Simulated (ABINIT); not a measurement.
# W (Tungsten): phonons and their coupling to the electrons, part 5 of 5

Aim: phonons of metallic W (Tungsten) and how strongly they couple to the electrons.

ABINIT 10.8.3; DFT LDA, scalar-relativistic, plane waves, PseudoDojo norm-conserving pseudopotentials.

So far, electron-phonon coupling constant: step 10 (electron-phonon sums) 0.355. Also logarithmic mean frequency weighted by the coupling (K): step 10 223. The relaxed cell has a = 3.132 Å (conventional setting).

**11. Coupling on the Fermi surface**

The same sum with Gaussians of 0.14 eV shows how far λ hangs on the way of summing.

File eph.abi:

```
# electron-phonon driver
optdriver 7
eph_task 1
getwfk_filepath "nscfo_WFK"
getddb_filepath "all_DDB"
getdvdb_filepath "all_DVDB"
ddb_ngqpt 4 4 4
eph_intmeth 1
eph_fsmear 0.005
eph_fsewin 0.15
symdynmat 0
dipdip 0
dipquad 0
quadquad 0
ph_ngqpt 12 12 12
ph_nqshift 1
ph_qshift 0.0 0.0 0.0
ph_intmeth 1
ph_smear 3.0 meV
ph_ndivsm 8
ph_nqpath 6
ph_qpath 
    0.0 0.0 0.0
    0.5 -0.5 0.5
    0.0 0.0 0.5
    0.0 0.0 0.0
    0.25 0.25 0.25
    0.5 -0.5 0.5
prtphdos 0

# basis, mesh and filling
ecut 29.0
ngkpt 24 24 24
nshiftk 1
shiftk 0.0 0.0 0.0
istwfk *1
occopt 7
tsmear 0.01
nband 13
nstep 100
diemac 1000000.0
prtebands 0
prtgsr 0

# cell and atoms
acell 3*1.0 Angstrom
rprim 
    -1.565891494 1.565891494 1.565891494
    1.565891494 -1.565891494 1.565891494
    1.565891494 1.565891494 -1.565891494
ntypat 1
znucl 74
natom 1
typat 1
xred 
    0.0 0.0 0.0
pp_dirpath "./pseudo"
pseudos "W.upf"
```

The run is started by

```
> OMP_NUM_THREADS=1 mpirun -n 4 abinit eph.abi > eph.log
```

eph.abo, the main output file:

```text
[banners, grids, parts of the stress and lines that vanish by symmetry left out]
- input  file    -> eph.abi
- output file    -> eph.abo
- root for input  files -> ephi
- root for output files -> epho

 Symmetries : space group Im -3 m (#229); Bravais cI (body-center cubic)
================================================================================
 Values of the parameters that define the memory need of the present run
     intxc =       0    ionmov =       0      iscf =       7    lmnmax =       8
     lnmax =       8     mgfft =      27  mpssoang =       4    mqgrid =    3001
     natom =       1  nloc_mem =       1    nspden =       1   nspinor =       1
    nsppol =       1      nsym =      48    n1xccc =    2501    ntypat =       1
    occopt =       7   xclevel =       1
-    mband =          13        mffmem =           1         mkmem =         104
       mpw =         784          nfft =       19683          nkpt =         413
================================================================================
================================================================================

--------------------------------------------------------------------------------
------------- Echo of variables that govern the present computation ------------
--------------------------------------------------------------------------------
-
- outvars: echo of selected default values
-   iomode0 =  0 , fftalg0 =312 , wfoptalg0 =  0
-
- outvars: echo of global parameters not present in the input file
-  max_nthreads =    1
-
 -outvars: echo values of preprocessed input variables --------
            acell      1.8897261259E+00  1.8897261259E+00  1.8897261259E+00 Bohr
              amu      1.83850000E+02
        ddb_ngqpt        4    4    4
           dipdip           0
          dipquad           0
             ecut      2.90000000E+01 Hartree
       eph_fsewin      1.50000000E-01 Hartree
       eph_fsmear      5.00000000E-03 Hartree
      eph_intmeth           1
-          fftalg         312
           istwfk        1    0    0    0    0    0    0    0    0    0
                         0    0    1    0    0    0    0    0    0    0
                         0    0    0    0    0    0    0    0    0    0
                         0    0    0    0    0    0    0    0    0    0
                         0    0    0    0    0    0    0    0    0    0
                       outvar_i_n : Printing only first  50 k-points.
              ixc       -1012
              kpt      0.00000000E+00  0.00000000E+00  0.00000000E+00
                       4.16666667E-02  0.00000000E+00  0.00000000E+00
                       8.33333333E-02  0.00000000E+00  0.00000000E+00
                       1.25000000E-01  0.00000000E+00  0.00000000E+00
                       [...]
                       outvar_i_n : Printing only first  50 k-points.
         kptrlatt       24    0    0      0   24    0      0    0   24
          kptrlen      1.23007729E+02
P           mkmem         104
            natom           1
            nband          13
            ngfft          27      27      27
             nkpt         413
            nstep         100
             nsym          48
           ntypat           1
              occ      2.000000  2.000000  2.000000  2.000000  2.000000  2.000000
                       2.000000  0.000000  0.000000  0.000000  0.000000  0.000000
                       0.000000
                       2.000000  2.000000  2.000000  2.000000  2.000000  2.000000
                       [...]
                       prtocc : prtvol=0, do not print more k-points.
           occopt           7
        optdriver           7
       ph_intmeth        1
        ph_ndivsm           8
         ph_ngqpt       12   12   12
        ph_nqpath           6
         ph_smear      1.10247967E-04 Hartree
        prtebands           0
           prtgsr           0
         prtphdos           0
         quadquad           0
            rprim     -1.5658914940E+00  1.5658914940E+00  1.5658914940E+00
                       1.5658914940E+00 -1.5658914940E+00  1.5658914940E+00
                       1.5658914940E+00  1.5658914940E+00 -1.5658914940E+00
          spgroup         229
        symdynmat        0
           symrel      1  0  0   0  1  0   0  0  1      -1  0  0   0 -1  0   0  0 -1
                      -1 -1 -1   0  0  1   0  1  0       1  1  1   0  0 -1   0 -1  0
                       0  1  0   1  0  0  -1 -1 -1       0 -1  0  -1  0  0   1  1  1
                       0  0  1  -1 -1 -1   1  0  0       0  0 -1   1  1  1  -1  0  0
                       [...]
            typat      1
              wtk        0.00007    0.00087    0.00087    0.00087    0.00087    0.00087
                         0.00087    0.00087    0.00087    0.00087    0.00087    0.00087
                         0.00043    0.00174    0.00347    0.00347    0.00347    0.00347
                         0.00347    0.00347    0.00347    0.00347    0.00347    0.00347
                       [...]
                       outvars : Printing only first  50 k-points.
            znucl       74.00000

================================================================================

 chkinp: Checking input parameters for consistency.

================================================================================
== DATASET  1 ==================================================================
-   mpi_nproc: 4, omp_nthreads: 1 (-1 if OMP is not activated)

--- !DatasetInfo
iteration_state: {dtset: 1, }
dimensions: {natom: 1, nkpt: 413, mband: 13, nsppol: 1, nspinor: 1, nspden: 1, mpw: 784, }
cutoff_energies: {ecut:  29.0, pawecutdg:  -1.0, }
electrons: {nelect:   1.40000000E+01, charge:   0.00000000E+00, occopt:   7.00000000E+00, tsmear:   1.00000000E-02, }
meta: {optdriver: 7, eph_task: 1, }
...

 mkfilename: getwfk from: nscfo_WFK

 mkfilename: getddb from: all_DDB

 mkfilename: getdvdb from: all_DVDB

- Reading GS states from WFK file: nscfo_WFK
- Reading DDB from file: all_DDB
- Reading DVDB from file: all_DVDB

  ==== Info on the Cryst% object ====
 Real(R)+Recip(G) space primitive vectors, cartesian coordinates (Bohr,Bohr^-1):
 R(1)= -2.9591061  2.9591061  2.9591061  G(1)=  0.0000000  0.1689699  0.1689699
 R(2)=  2.9591061 -2.9591061  2.9591061  G(2)=  0.1689699  0.0000000  0.1689699
 R(3)=  2.9591061  2.9591061 -2.9591061  G(3)=  0.1689699  0.1689699  0.0000000
 Unit cell volume ucvol=  1.0364338E+02 bohr^3
 Angles (23,13,12)=  1.09471221E+02  1.09471221E+02  1.09471221E+02 degrees
 Time-reversal symmetry is present
 Reduced atomic positions [iatom, xred, symbol]:
    1)    0.0000000  0.0000000  0.0000000   W

 DDB file with 8 blocks has been read.
- Cannot find dielectric tensor and Born effective charges in DDB file: all_DDB
 Values initialized with zeros.
- Cannot find quadrupole tensor in DDB file: all_DDB
 Values initialized with zeros.
       Homogeneous q point set in the B.Z.
 Grid q points  :       64
  1)   0.00000000E+00  0.00000000E+00  0.00000000E+00
  2)   2.50000000E-01  0.00000000E+00  0.00000000E+00
  3)   5.00000000E-01  0.00000000E+00  0.00000000E+00
  4)  -2.50000000E-01  0.00000000E+00  0.00000000E+00
  5)   0.00000000E+00  2.50000000E-01  0.00000000E+00
  6)   2.50000000E-01  2.50000000E-01  0.00000000E+00
  7)   5.00000000E-01  2.50000000E-01  0.00000000E+00
  8)  -2.50000000E-01  2.50000000E-01  0.00000000E+00
  9)   0.00000000E+00  5.00000000E-01  0.00000000E+00
 10)   2.50000000E-01  5.00000000E-01  0.00000000E+00
 11)   5.00000000E-01  5.00000000E-01  0.00000000E+00
 12)  -2.50000000E-01  5.00000000E-01  0.00000000E+00
 13)   0.00000000E+00 -2.50000000E-01  0.00000000E+00
 14)   2.50000000E-01 -2.50000000E-01  0.00000000E+00
[...]
58)   2.50000000E-01  5.00000000E-01 -2.50000000E-01
 59)   5.00000000E-01  5.00000000E-01 -2.50000000E-01
 60)  -2.50000000E-01  5.00000000E-01 -2.50000000E-01
 61)   0.00000000E+00 -2.50000000E-01 -2.50000000E-01
 62)   2.50000000E-01 -2.50000000E-01 -2.50000000E-01
 63)   5.00000000E-01 -2.50000000E-01 -2.50000000E-01
 64)  -2.50000000E-01 -2.50000000E-01 -2.50000000E-01

 The interatomic forces have been obtained

--- Pseudopotential description ------------------------------------------------
- pspini: atom type   1  psp file is ./pseudo/W.upf

   1.57865041E+02                                ecore*ucvol(ha*bohr**3)
--------------------------------------------------------------------------------

 Linear tetrahedron method.
 Mesh step:  10.0 (meV) with npts: 10534
 From emin: -59.5 to emax:  45.8 (eV)
 Number of k-points in the IBZ: 413
 Fermi level:   2.00738670E+01 (eV)
 Total electron DOS at Fermi level in states/eV:   4.06197710E-01
 Total number of electrons at eF:   14.0

- Writing electron DOS to file: epho_EDOS

 ==== Fermi surface info ====
 FS integration done with gaussian method and broadening:  0.1 (meV)
 Total number of k-points in the full mesh: 13824
 For spin: 1
    Number of BZ k-points close to the Fermi surface: 13805 [ 99.9 %]
    Maximum number of bands crossing the Fermi level: 6
    min band: 5
    Max band: 10

 q-point =    0.000000E+00    0.000000E+00    0.000000E+00
 Mode number    Frequency (Ha)  Linewidth (Ha)  Lambda(q,n)
    1        0.000000E+00    0.000000E+00    0.000000E+00
    2        0.000000E+00    0.000000E+00    0.000000E+00
    3        0.000000E+00    0.000000E+00    0.000000E+00

 q-point =    2.500000E-01    0.000000E+00    0.000000E+00
 Mode number    Frequency (Ha)  Linewidth (Ha)  Lambda(q,n)
    1        4.565325E-04    1.760271E-07    2.432193E-02
    2        4.660432E-04    5.699193E-07    7.556539E-02
    3        7.490479E-04    1.631311E-06    8.372968E-02

 q-point =    5.000000E-01    0.000000E+00    0.000000E+00
 Mode number    Frequency (Ha)  Linewidth (Ha)  Lambda(q,n)
    1        5.981840E-04    4.728212E-06    3.805304E-01
    2        6.954811E-04    9.721046E-07    5.787677E-02
    3        1.030130E-03    6.255106E-06    1.697509E-01

 q-point =    2.500000E-01    2.500000E-01    0.000000E+00
 Mode number    Frequency (Ha)  Linewidth (Ha)  Lambda(q,n)
    1        6.910991E-04    1.011302E-06    6.097647E-02
    2        7.745468E-04    7.410879E-07    3.557430E-02
    3        9.135404E-04    1.449142E-06    5.000544E-02

 q-point =    2.500000E-01    2.500000E-01    2.500000E-01
 Mode number    Frequency (Ha)  Linewidth (Ha)  Lambda(q,n)
    1        8.182265E-04    2.310996E-06    9.940635E-02
    2        8.182265E-04    2.310996E-06    9.940635E-02
[...]
q-point =   -2.500000E-01    2.500000E-01    2.500000E-01
 Mode number    Frequency (Ha)  Linewidth (Ha)  Lambda(q,n)
[...]
3        9.087297E-04    5.650423E-06    1.970487E-01

 q-point =    5.000000E-01    5.000000E-01    2.500000E-01
 Mode number    Frequency (Ha)  Linewidth (Ha)  Lambda(q,n)
    1        7.133798E-04    3.445960E-06    1.949982E-01
    2        8.519479E-04    2.722071E-06    1.080029E-01
    3        9.431988E-04    6.261047E-07    2.026761E-02

 q-point =    5.000000E-01    5.000000E-01    5.000000E-01
 Mode number    Frequency (Ha)  Linewidth (Ha)  Lambda(q,n)
    1        8.283148E-04    2.508873E-06    1.053052E-01
    2        8.283148E-04    2.508873E-06    1.053052E-01
    3        8.283148E-04    2.508874E-06    1.053052E-01

 lambda=   0.2786

== END DATASET(S) ==============================================================
================================================================================

 -outvars: echo values of variables after computation
            acell      1.8897261259E+00  1.8897261259E+00  1.8897261259E+00 Bohr
           etotal      0.0000000000E+00
            fcart      0.0000000000E+00  0.0000000000E+00  0.0000000000E+00
           strten      0.0000000000E+00  0.0000000000E+00  0.0000000000E+00
================================================================================
```

Wall time 4.6 min (4 MPI ranks of Intel Xeon Platinum 8375C at 2.90GHz (Ice Lake), shared host); 18 min of CPU time.

Numbers from this step:

- electron-phonon coupling constant: 0.2786
- logarithmic mean frequency weighted by the coupling: 225.7 K

Couplings of single modes at the solved wavevectors; frequencies and widths converted from Hartree. Mode couplings:

```csv
q (fractions),mode,frequency (cm⁻¹),lambda,linewidth (GHz)
0.25 0 0,1,100.2,0.0243,1.16
0.25 0 0,2,102.3,0.0756,3.75
0.25 0 0,3,164.4,0.0837,10.73
0.5 0 0,1,131.3,0.3805,31.11
0.5 0 0,2,152.6,0.0579,6.4
0.5 0 0,3,226.1,0.1698,41.16
0.25 0.25 0,1,151.7,0.061,6.65
0.25 0.25 0,2,170,0.0356,4.88
0.25 0.25 0,3,200.5,0.05,9.53
0.25 0.25 0.25,1,179.6,0.0994,15.21
0.25 0.25 0.25,2,179.6,0.0994,15.21
0.25 0.25 0.25,3,179.6,0.0994,15.21
-0.25 0.25 0.25,1,128.2,0.2072,16.16
-0.25 0.25 0.25,2,128.2,0.2072,16.16
-0.25 0.25 0.25,3,199.4,0.197,37.18
0.5 0.5 0.25,1,156.6,0.195,22.67
0.5 0.5 0.25,2,187,0.108,17.91
0.5 0.5 0.25,3,207,0.0203,4.12
0.5 0.5 0.5,1,181.8,0.1053,16.51
0.5 0.5 0.5,2,181.8,0.1053,16.51
0.5 0.5 0.5,3,181.8,0.1053,16.51
```

ω_log is not in the output file: it is worked out here from the mode couplings with the weights of the stars. The run also writes an interpolated α²F; it is smeared by 3 meV, which distorts soft spectra, and is not used here.

λ sums to 0.28 on the q mesh, where the acoustic modes at Γ count as zero, against 0.35 by tetrahedra; the strongest single coupling, 0.38, is that of mode 1 at q = (0.5 0 0).

**12. Coupling on the Fermi surface**

The same sum with Gaussians of 0.27 eV shows how far λ hangs on the way of summing.

eph.abi: that of step 11 with these lines changed.

```diff
@@ -8,3 +8,3 @@
 eph_intmeth 1
-eph_fsmear 0.005
+eph_fsmear 0.01
 eph_fsewin 0.15
```

eph.abo, the main output file:

```text
[banners, grids, parts of the stress and lines that vanish by symmetry left out]
- input  file    -> eph.abi
- output file    -> eph.abo
- root for input  files -> ephi
[...]
Symmetries : space group Im -3 m (#229); Bravais cI (body-center cubic)
[...]
mpw =         784          nfft =       19683          nkpt =         413
[...]
== DATASET  1 ==================================================================
[...]
cutoff_energies: {ecut:  29.0, pawecutdg:  -1.0, }
[...]
Total number of k-points in the full mesh: 13824
[...]
lambda=   0.4112
[...]
fcart      0.0000000000E+00  0.0000000000E+00  0.0000000000E+00
           strten      0.0000000000E+00  0.0000000000E+00  0.0000000000E+00
================================================================================

[key lines of the parts left out:]
Fermi level:   2.00738670E+01 (eV)
```

The job ended after 4.5 min (4 MPI ranks; 18 min of CPU time).

Read from the output:

```
electron-phonon coupling constant                   : 0.4112
logarithmic mean frequency weighted by the coupling : 220.7 K
```

Couplings of single modes at the solved wavevectors; frequencies and widths converted from Hartree. Mode couplings:

```csv
q (fractions),mode,frequency (cm⁻¹),lambda,linewidth (GHz)
0.25 0 0,1,100.2,0.0622,2.96
0.25 0 0,2,102.3,0.1278,6.34
0.25 0 0,3,164.4,0.0975,12.5
0.5 0 0,1,131.3,0.6594,53.91
0.5 0 0,2,152.6,0.0553,6.11
0.5 0 0,3,226.1,0.1001,24.27
0.25 0.25 0,1,151.7,0.1086,11.85
0.25 0.25 0,2,170,0.0654,8.96
0.25 0.25 0,3,200.5,0.0709,13.52
0.25 0.25 0.25,1,179.6,0.1051,16.08
0.25 0.25 0.25,2,179.6,0.1051,16.08
0.25 0.25 0.25,3,179.6,0.1051,16.08
-0.25 0.25 0.25,1,128.2,0.2485,19.38
-0.25 0.25 0.25,2,128.2,0.2485,19.38
-0.25 0.25 0.25,3,199.4,0.166,31.32
0.5 0.5 0.25,1,156.6,0.3299,38.36
0.5 0.5 0.25,2,187,0.1491,24.72
0.5 0.5 0.25,3,207,0.0574,11.67
0.5 0.5 0.5,1,181.8,0.3525,55.26
0.5 0.5 0.5,2,181.8,0.3525,55.26
0.5 0.5 0.5,3,181.8,0.3525,55.26
```

ω_log is not in the output file: it is worked out here from the mode couplings with the weights of the stars. The run also writes an interpolated α²F; it is smeared by 3 meV, which distorts soft spectra, and is not used here.

λ sums to 0.41 on the q mesh, where the acoustic modes at Γ count as zero, against 0.35 by tetrahedra; the strongest single coupling, 0.66, is that of mode 1 at q = (0.5 0 0).

**13. The ways of summing compared**

On a dense enough mesh, tetrahedra and narrow Gaussians give the same coupling.

λ by way of summing:

```csv
Fermi-surface sums,lambda (q mesh),ω_log (K),CPU time (s)
tetrahedra,0.3547,222.7,366.7
Gaussian 0.005 Ha,0.2786,225.7,1109
Gaussian 0.01 Ha,0.4112,220.7,1086
```

An estimate of Tc was made after this but is left out: it hangs exponentially on λ, which these sums or this cell don't settle.

On the q mesh λ spans 0.28 to 0.41, so the value hangs on the way of summing and is not settled.

**14. Outcome**

| Item | Value |
| --- | --- |
| space group after relaxation | Im-3m |
| volume per atom | 15.4 Å³ |
| q mesh | 4×4×4 |
| lowest mode on the q mesh (acoustic ones at the zone centre apart) | 100.2 cm⁻¹ |
| zero-point energy per atom | 30.1 meV |
| heat capacity at 300 K | 23.7 J/(mol atoms K) |
| vibrational entropy at 300 K | 32.7 J/(mol atoms K) |
| electron-phonon coupling constant | 0.355 |
| logarithmic mean frequency weighted by the coupling | 222.7 K |
| density of states at the Fermi level | 0.406 states/eV/cell |
| imaginary modes on the q mesh | none |

**Reading.** These meshes don't fix the electron-phonon coupling of W (Tungsten): λ on the q mesh runs from 0.28 to 0.41 with the way of summing, weak coupling throughout. W (Tungsten) is dynamically stable on the 4×4×4 mesh; its spectrum reaches 226 cm⁻¹. The base run prints -0.82 GPa, mostly the error of a finite basis; the relaxation, with a smoothed and higher cutoff, had brought the cell to rest. These are harmonic frequencies at zero temperature: anharmonic shifts and linewidths and thermal expansion are left out. Spin-orbit coupling is left out, which can matter for the heavy elements here. In a metal the frequencies hang on the k mesh and the smearing, most of all near Kohn anomalies.

[Host names and launcher messages were left out of these logs when they were recorded.]

[Logs are printed without paths, hosts, clocks, repeated set-up lines and the standing remarks that a program may print on its own settings, such as how far it seeks lower states.]

[Hosts, paths, dates, database ids (printed as entryN), source tags and the programs' standing remarks are cut or masked in the printed files.]
